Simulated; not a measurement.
## ZrCu (Pm-3m): following an unstable mode

Aim: this structure of ZrCu (Pm-3m) is to be tested for unstable modes, and one is followed downhill.

Method: DFT PBEsol, scalar-relativistic, plane waves, PAW; PAW set soft_1.

This is a report of a sequence of runs, with most program output left out.

**1. Starting point**

The structure is cubic, space group Pm-3m (No. 221). The conventional cell has a = 3.225 Å, b = 3.225 Å, c = 3.225 Å, α = 90.00°, β = 90.00°, γ = 90.00°. Zr has 8 Cu at 2.79 Å nearest. Cu has 8 Zr at 2.79 Å nearest. Farther neighbours are not listed.

**2. The dispersion**

The cell comes from relaxations at this level that are not shown. Stability and thermal properties need the whole zone. Linear response on a 4×4×4 q mesh gives force constants as far as a supercell of that size would.

Input file input.yaml:

```yaml
crystal:
  lattice:
    - [3.2250666623, 0.0, 0.0]
    - [0.0, 3.2250666623, 0.0]
    - [0.0, 0.0, 3.2250666623]
  atoms:
    - { symbol: Zr, position: [0.5, 0.5, 0.5] }
    - { symbol: Cu, position: [0.0, 0.0, 0.0] }
kpoints:
  mp_grid: { grid: [16, 16, 16] }
hamiltonian:
  xc: pbesol
  pseudopotentials: { kind: paw, paw: { folder: soft_1 }, xc_functional: pbe }
scf:
  occupations: { method: methfessel_paxton, width: 0.2 }
output:
  eigenvalues: true
phonons:
  method: dfpt
  qmesh: [4, 4, 4]
  temperatures: { t_max: 1000, t_step: 50 }
  qpath:
    path:
      - [[0.0, 0.0, 0.0], [0.0, 0.5, 0.0], [0.5, 0.5, 0.0], [0.0, 0.0, 0.0], [0.5, 0.5, 0.5], [0.0, 0.5, 0.0]]
      - [[0.5, 0.5, 0.5], [0.5, 0.5, 0.0]]
    npoints: 10
```

The run is started by

```console
dft run input.yaml --threads 4 --pin off --max-ram 10240MiB --backend cpu --events-out ev --progress --plain --runs-dir out
```

The job ended after 11 min (4 threads of Arm Neoverse V1, shared host; peak memory 3.8 GiB).

This step gave:

```
volume per atom                                         : 16.77 Å³
gap on the k-mesh                                       : 0 eV
sum-rule residual before enforcement                    : 9.76e-5 eV/Å²
lowest frequency on the path                            : -61.82 cm⁻¹
point group                                             : m-3m
highest frequency on the path or at a solved wavevector : 203.0 cm⁻¹
highest optical mode at the zone centre (no LO-TO term) : 159.2 cm⁻¹
lowest optical zone-centre mode                         : 159.2 cm⁻¹
lowest mode on the q mesh (acoustic modes at Γ apart)   : -60.19 cm⁻¹
```

Frequencies (cm⁻¹) solved at each irreducible wavevector; negative means imaginary. Frequencies by wavevector, by row:

| q in reciprocal lattice units | star | mode 1 | mode 2 | mode 3 | mode 4 | mode 5 | mode 6 |
| --- | --- | --- | --- | --- | --- | --- | --- |
| 0 0 0 | 1 | 0 | 0 | 0 | 159.2 | 159.2 | 159.2 |
| 0 0 0.25 | 6 | 60.5 | 60.5 | 92.4 | 151.7 | 151.7 | 157.3 |
| 0 0 -0.5 | 3 | 93.2 | 118.7 | 118.7 | 123.7 | 123.7 | 196.9 |
| 0 0.25 0.25 | 12 | -23 | 74.8 | 106.7 | 140.5 | 155 | 176.8 |
| 0 0.25 -0.5 | 12 | -51.8 | 84.5 | 105.7 | 122 | 176.3 | 203 |
| 0 -0.5 -0.5 | 3 | -60.2 | -60.2 | 99.1 | 113.9 | 197.7 | 197.7 |
| 0.25 0.25 0.25 | 8 | 65.9 | 69.7 | 69.7 | 169.6 | 169.6 | 169.7 |
| 0.25 0.25 -0.5 | 12 | -50.8 | 88.3 | 116.7 | 154.4 | 173.3 | 201.1 |
| 0.25 -0.5 -0.5 | 6 | 57.3 | 57.3 | 117.7 | 142.3 | 201.7 | 201.7 |
| -0.5 -0.5 -0.5 | 1 | 102.4 | 102.4 | 102.4 | 202.9 | 202.9 | 202.9 |

Interpolated from a 4×4×4 q mesh. The phonon branches at the labelled points (cm⁻¹):

| point | branch 1 | branch 2 | branch 3 | branch 4 | branch 5 | branch 6 |
| --- | --- | --- | --- | --- | --- | --- |
| Γ | 0 | 0 | 0 | 159 | 159 | 159 |
| halfway | 60 | 60 | 92 | 152 | 152 | 157 |
| X | 93 | 119 | 119 | 124 | 124 | 197 |
| halfway | -52 | 84 | 106 | 122 | 176 | 203 |
| M | -60 | -60 | 99 | 114 | 198 | 198 |
| halfway | -23 | 75 | 107 | 140 | 155 | 177 |
| Γ | 0 | 0 | 0 | 159 | 159 | 159 |
| halfway | 66 | 70 | 70 | 170 | 170 | 170 |
| R | 102 | 102 | 102 | 203 | 203 | 203 |
| halfway | -51 | 88 | 117 | 154 | 173 | 201 |
| X | 93 | 119 | 119 | 124 | 124 | 197 |
| jump to R | 102 | 102 | 102 | 203 | 203 | 203 |
| halfway | 57 | 57 | 118 | 142 | 202 | 202 |
| M | -60 | -60 | 99 | 114 | 198 | 198 |

Symmetry leaves 10 wavevectors to solve. The lowest mode among them, the acoustic zeros apart, lies at q = (0, -0.5, -0.5) and is imaginary, 60.2i cm⁻¹, so the energy falls along it.

**3. The mode frozen in, largest atomic shift 0 Å**

The mode followed lies at q = (0, 0.25, -0.5) with frequency 51.8i cm⁻¹, one of the unstable modes though not the softest. At small amplitude the distorted cell has space group no. 65 by a symmetry search on the positions. The undistorted cell that holds it gives the zero of energy on the same k mesh.

System of this step: ZrCu. The structure is cubic, space group Pm-3m (No. 221). The conventional cell has a = 3.225 Å, b = 3.225 Å, c = 3.225 Å, α = 90.00°, β = 90.00°, γ = 90.00°. Nearest to Zr lie 8 Cu at 2.79 Å. Cu has 8 Zr at 2.79 Å nearest. Farther neighbours are not listed.

input.yaml, the sections that differ from step 2:

```yaml
crystal:
  lattice:
    - [-3.2250666623, 0.0, 0.0]
    - [0.0, 0.0, -6.4501333247]
    - [0.0, -6.4501333247, -3.2250666623]
  atoms:
    - { symbol: Zr, position: [0.5, 0.625, 0.25] }
    - { symbol: Zr, position: [0.5, 0.125, 0.25] }
    - { symbol: Zr, position: [0.5, 0.375, 0.75] }
    - { symbol: Zr, position: [0.5, 0.875, 0.75] }
    - { symbol: Cu, position: [0.0, 0.5, 0.0] }
    - { symbol: Cu, position: [0.0, 0.0, 0.0] }
    - { symbol: Cu, position: [0.0, 0.25, 0.5] }
    - { symbol: Cu, position: [0.0, 0.75, 0.5] }
kpoints:
  mp_grid: { grid: [12, 6, 6] }
output:
  forces: true
  stress: true
  eigenvalues: true
# hamiltonian, scf: as in step 2
# phonons: removed
```

It took 18 s on 4 threads; peak memory 0.99 GiB.

Numbers from this step:

```yaml
pressure: -0.03380 GPa
energy_from_the_undistorted_cell: 0 meV/atom
```

The run ends at a pressure of -0.03 GPa.

**4. The mode frozen in, largest atomic shift 0.14 Å**

The atoms are moved along the unstable eigenvector, the largest shift by 0.14 Å, with the cell fixed.

input.yaml, the sections that differ from step 3:

```yaml
crystal:
  lattice:
    - [-3.2250666623, 0.0, 0.0]
    - [0.0, 0.0, -6.4501333247]
    - [0.0, -6.4501333247, -3.2250666623]
  atoms:
    - { symbol: Zr, position: [0.5, 0.6212539484, 0.2574921033] }
    - { symbol: Zr, position: [0.5, 0.1287460516, 0.2425078967] }
    - { symbol: Zr, position: [0.5, 0.3712539484, 0.7574921033] }
    - { symbol: Zr, position: [0.5, 0.8787460516, 0.7425078967] }
    - { symbol: Cu, position: [0.0, 0.5217049777, 0.0] }
    - { symbol: Cu, position: [0.0, -0.0217049777, 0.0] }
    - { symbol: Cu, position: [0.0, 0.25, 0.5] }
    - { symbol: Cu, position: [0.0, 0.75, 0.5] }
# kpoints, hamiltonian, scf, output: as in step 3
```

Run time: 21 s. Hardware: 4 threads; peak memory 1 GiB; 84 s of CPU time.

This step gave:

- pressure: -0.03168 GPa
- energy from the undistorted cell: -1.494 meV/atom

The energy, extrapolated to zero smearing, is -1.49 meV/atom against the undistorted cell.

The run ends at a pressure of -0.03 GPa, with forces up to 0.045 eV/Å.

**5. Energy along the mode, all amplitudes (two of the runs are shown above)**

An imaginary frequency means negative curvature, so the energy should fall and then rise again as anharmonic terms take over.

This step gave:

| Item | Value |
| --- | --- |
| depth at the lowest point sampled | 1.494 meV/atom |
| largest atomic shift at that point | 0.14 Å |

Energy from the parent against largest atomic shift:

| largest atomic shift (Å) | energy from the parent (meV/atom) |
| --- | --- |
| 0.000 | 0 |
| 0.040 | -0.181 |
| 0.080 | -0.656 |
| 0.140 | -1.49 |
| 0.220 | -1.35 |
| 0.320 | 5.27 |

Displacement at unit largest shift by atom:

| atom | x (Å) | y (Å) | z (Å) | size |
| --- | --- | --- | --- | --- |
| Zr1 | 0.00 | -0.34 | 0.00 | 0.34 |
| Zr2 | 0.00 | 0.34 | 0.00 | 0.34 |
| Zr3 | 0.00 | -0.34 | 0.00 | 0.34 |
| Zr4 | 0.00 | 0.34 | 0.00 | 0.34 |
| Cu5 | 0.00 | 0.00 | -1.00 | 1.00 |
| Cu6 | 0.00 | 0.00 | 1.00 | 1.00 |
| Cu7 | 0.00 | 0.00 | 0.00 | 0.00 |
| Cu8 | 0.00 | 0.00 | 0.00 | 0.00 |

The lowest of the steps tried is at 0.14 Å, 1.49 meV/atom below the parent; the bottom of the well need not coincide with a step.

**6. Relaxation from the frozen mode**

Starting from the lowest point found, all atoms and the cell are let go, so that strain and other modes of the same symmetry can join in.

input.yaml, as its differences from that of step 4:

```diff
@@ -25 +25,6 @@
   eigenvalues: true
+relax:
+  adjacent_minimum: "off"
+  f_tol: 0.002
+  max_steps: 120
+  cell: { stress_tol: 0.03 }
```

Elapsed: 1.9 min, on 4 threads; peak memory 1 GiB; 7.5 min of CPU time.

Step by step:

| step | energy less that of the first step (eV) | largest force component (eV/Å) | pressure (GPa) | volume (Å³) |
| --- | --- | --- | --- | --- |
| 1 | 0.0000 | 0.0448 | -0.03 | 134.18 |
| 2 | -0.0008 | 0.0574 | -0.01 | 134.13 |
| 3 | -0.0015 | 0.0405 | -0.02 | 134.15 |
| 4 | -0.0021 | 0.0255 | -0.03 | 134.16 |
| 5 | -0.0023 | 0.0030 | 0.06 | 134.08 |
| 6 | -0.0023 | 0.0007 | 0.00 | 134.14 |
| 7* | -0.0023 | 0.0007 | 0.00 | 134.14 |

Relaxation steps marked * repeat the geometry before them on a plane-wave basis chosen anew for their cell, so energy and pressure can jump there.

The run keeps the 8 symmetry operations that it works with, so distortions that break them were not tested.

| conventional cell, symmetrised | before | after | change |
| --- | --- | --- | --- |
| a (Å) | 6.450 | 6.452 | +0.0 % |
| b (Å) | 12.900 | 12.825 | -0.6 % |
| c (Å) | 3.225 | 3.242 | +0.5 % |
| volume (Å³/atom) | 16.77 | 16.77 | -0.0 % |

The atoms that moved most (Å, as changes of fractional coordinates times the final cell):

| atom | dx | dy | dz | length |
| --- | --- | --- | --- | --- |
| Cu5 | 0.000 | 0.000 | -0.036 | 0.036 |
| Cu6 | 0.000 | 0.000 | 0.036 | 0.036 |
| Zr2 | 0.000 | 0.019 | 0.000 | 0.019 |
| Zr3 | 0.000 | -0.019 | 0.000 | 0.019 |
| Zr4 | 0.000 | 0.016 | 0.000 | 0.016 |
| Zr1 | 0.000 | -0.016 | 0.000 | 0.016 |

Numbers from this step:

```yaml
pressure: -0.002580 GPa
```

The distorted start has space group Cmmm; the relaxation ends in Cmmm.

**7. The new phase in its own primitive cell**

The relaxed structure is symmetrised, reduced to its primitive cell and relaxed tightly, as its phonons need.

input.yaml, the sections that differ from step 6:

```yaml
crystal:
  lattice:
    - [3.2259497177, -6.4122689909, 0.0]
    - [3.2259497177, 6.4122689909, 0.0]
    - [0.0, 0.0, 3.2423793874]
  atoms:
    - { symbol: Zr, position: [0.630017984, 0.369982016, 0.5] }
    - { symbol: Zr, position: [0.1197616492, 0.8802383508, 0.5] }
    - { symbol: Zr, position: [0.8802383508, 0.1197616492, 0.5] }
    - { symbol: Zr, position: [0.369982016, 0.630017984, 0.5] }
    - { symbol: Cu, position: [0.2773119574, 0.2773119574, 0.0] }
    - { symbol: Cu, position: [0.7226880426, 0.7226880426, 0.0] }
    - { symbol: Cu, position: [0.5, 0.0, 0.0] }
    - { symbol: Cu, position: [0.0, 0.5, 0.0] }
kpoints:
  mp_grid: { grid: [6, 6, 12] }
relax:
  adjacent_minimum: "off"
  f_tol: 0.001
  max_steps: 60
  cell: { stress_tol: 0.01 }
# hamiltonian, scf, output: as in step 6
```

Run time: 41 s. Hardware: 4 threads; peak memory 1 GiB.

Little changed from the start: no atom moved by 0.005 Å and no cell edge by 0.1 %.

Numbers from this step:

```yaml
pressure: -0.002581 GPa
```

The largest force component left is 0.71 meV/Å and the pressure is -0.003 GPa, within the tolerances set. The cell now holds 16.77 Å³/atom.

**8. Modes of the new phase, k-mesh 6×6×12**

A relaxed structure may still be a saddle point, so its zone-centre modes are computed. No field response is asked, since the mesh shows no gap.

input.yaml, as its differences from that of step 7:

```diff
@@ -22,9 +22,4 @@
 output:
-  forces: true
-  stress: true
   eigenvalues: true
-relax:
-  adjacent_minimum: "off"
-  f_tol: 0.001
-  max_steps: 60
-  cell: { stress_tol: 0.01 }
+phonons:
+  method: dfpt
```

Run time: 22 min. Hardware: 4 threads; peak memory 4.1 GiB.

Numbers from this step:

```
sum-rule residual before enforcement                    : 0.001027 eV/Å²
point group                                             : mmm
highest optical mode at the zone centre (no LO-TO term) : 204.9 cm⁻¹
lowest optical zone-centre mode                         : -56.87 cm⁻¹
```

Patterns of degenerate modes are one choice out of their space. The modes at Γ (shares of kinetic energy by element, %) (negative means imaginary):

| mode | frequency (cm⁻¹) | symmetry | Zr % | Cu % |
| --- | --- | --- | --- | --- |
| 1 | -56.9 | B2u | 25 | 75 |
| 2 | 0.0 | acoustic | 59 | 41 |
| 3 | 0.0 | acoustic | 59 | 41 |
| 4 | 0.0 | acoustic | 59 | 41 |
| 5 | 67.5 | Ag | 35 | 65 |
| 6 | 82.8 | B1g | 32 | 68 |
| 7 | 83.7 | B3u | 14 | 86 |
| 8 | 93.4 | B2u | 1 | 99 |
| 9 | 95.0 | B3g | 100 | 0 |
| 10 | 101.4 | B1u | 94 | 6 |
| 11 | 125.0 | Au | 0 | 100 |
| 12 | 125.6 | B3u | 2 | 98 |
| 13 | 127.2 | B1g | 83 | 17 |
| 14 | 127.9 | B1u | 2 | 98 |
| 15 | 128.3 | B2g | 0 | 100 |
| 16 | 129.7 | B3g | 100 | 0 |
| 17 | 154.1 | B2u | 51 | 49 |
| 18 | 161.1 | B3u | 41 | 59 |
| 19 | 165.6 | B1u | 45 | 55 |
| 20 | 183.5 | Ag | 68 | 32 |
| 21 | 185.5 | B2u | 65 | 35 |
| 22 | 199.8 | Ag | 97 | 3 |
| 23 | 203.5 | B3u | 84 | 16 |
| 24 | 204.9 | B1g | 85 | 15 |

Displacements in mode 1 (-56.9 cm⁻¹), the largest set to 1:
```
Zr1  0.00  0.36  0.00
Zr2  0.00 -0.35  0.00
Zr3  0.00 -0.35  0.00
Zr4  0.00  0.36  0.00
Cu5  0.00  0.23  0.00
Cu6  0.00  0.23  0.00
Cu7  1.00 -0.25  0.00
Cu8 -1.00 -0.25  0.00
```

Displacements in mode 20 (183.5 cm⁻¹), the largest set to 1:
```
Zr1  0.00 -0.43  0.00
Zr2  0.00  1.00  0.00
Zr3  0.00 -1.00  0.00
Zr4  0.00  0.43  0.00
Cu5 -0.90  0.00  0.00
Cu6  0.90  0.00  0.00
Cu7  0.00  0.00  0.00
Cu8  0.00  0.00  0.00
```

Before it was imposed, the acoustic sum rule was missed by 0.0010 eV/Å². Small misses are needed for a sound result but don't prove that mesh and cutoff are converged. The lowest optical mode is imaginary, 56.9i cm⁻¹, so the energy falls along it.

**9. The phases reached**

The phases reached along the modes that were followed are set side by side.

Energies are those of the first relaxation, on the mesh of the frozen mode; space group, volume and gap are those of the last relaxation. Phases, by row:

| mode frozen in | space group | energy from parent (meV/atom) | volume (Å³/atom) | gap on mesh (eV) | lowest zone-centre optical mode (cm⁻¹) | largest shift (Å) |
| --- | --- | --- | --- | --- | --- | --- |
| parent | Pm-3m | 0 | 16.77 | 0 | – | – |
| q = (0, -0.5, -0.5), 60i cm⁻¹ | Pmma | -14.7 | 16.67 | 0 | 87 | 0.315 |
| q = (0, -0.5, -0.5), 60i cm⁻¹ | Cmmm | -10.75 | 16.61 | 0 | 72 | 0.277 |
| q = (0, -0.5, -0.5), 60i cm⁻¹ | Pmma | -14.7 | 16.67 | 0 | 87.2 | 0.316 |
| q = (0, 0.25, -0.5), 52i cm⁻¹ | Cmmm | -1.9 | 16.77 | 0 | -56.9 | 0.176 |

**10. Summary of results**

* unstable mode of the parent: q = (0, 0.25, -0.5), 52i cm⁻¹
* depth at the lowest point sampled: 1.49 meV/atom
* largest atomic shift at that point: 0.14 Å
* space group reached (within 0.01 Å): Cmmm
* energy gained over the parent (first relaxation, on the mesh of the frozen mode): 1.90 meV/atom
* volume per atom, phase reached: 16.8 Å³
* lowest optical zone-centre mode, phase reached: -56.9 cm⁻¹
* highest optical mode at the zone centre (no LO-TO term), phase reached: 205 cm⁻¹

What this shows: Along this mode the structure falls into Cmmm, 1.90 meV/atom below the parent. At the parent's cell the well is 1.494 meV/atom deep on the steps tried, with its lowest point at a shift of 0.14 Å. Relaxing atoms and cell changes the gain by +0.41 meV/atom against the lowest step (energies at zero smearing). The new phase still has an imaginary mode at the zone centre of its cell, so it is a saddle point on the way to a lower structure. Of the 4 patterns followed to their end from this parent, this one ends 12.8 meV/atom above the lowest, Pmma. Each path keeps the symmetry of its pattern, so a lower phase may lie along a pattern not tried. With no gap, or one that is small against the smearing, the frequencies hang on the k mesh and the smearing, most of all near Kohn anomalies. The phonon runs are without spin polarisation, although the cell has an odd electron count. The PAW files were made for PBE and serve the other functionals too.

[Logs are printed without paths, hosts, clocks, repeated set-up lines and the standing remarks that a program may print on its own settings, such as how far it seeks lower states.]

[Hosts, paths, dates, database ids (printed as entryN), source tags and the programs' standing remarks are cut or masked in the printed files.]
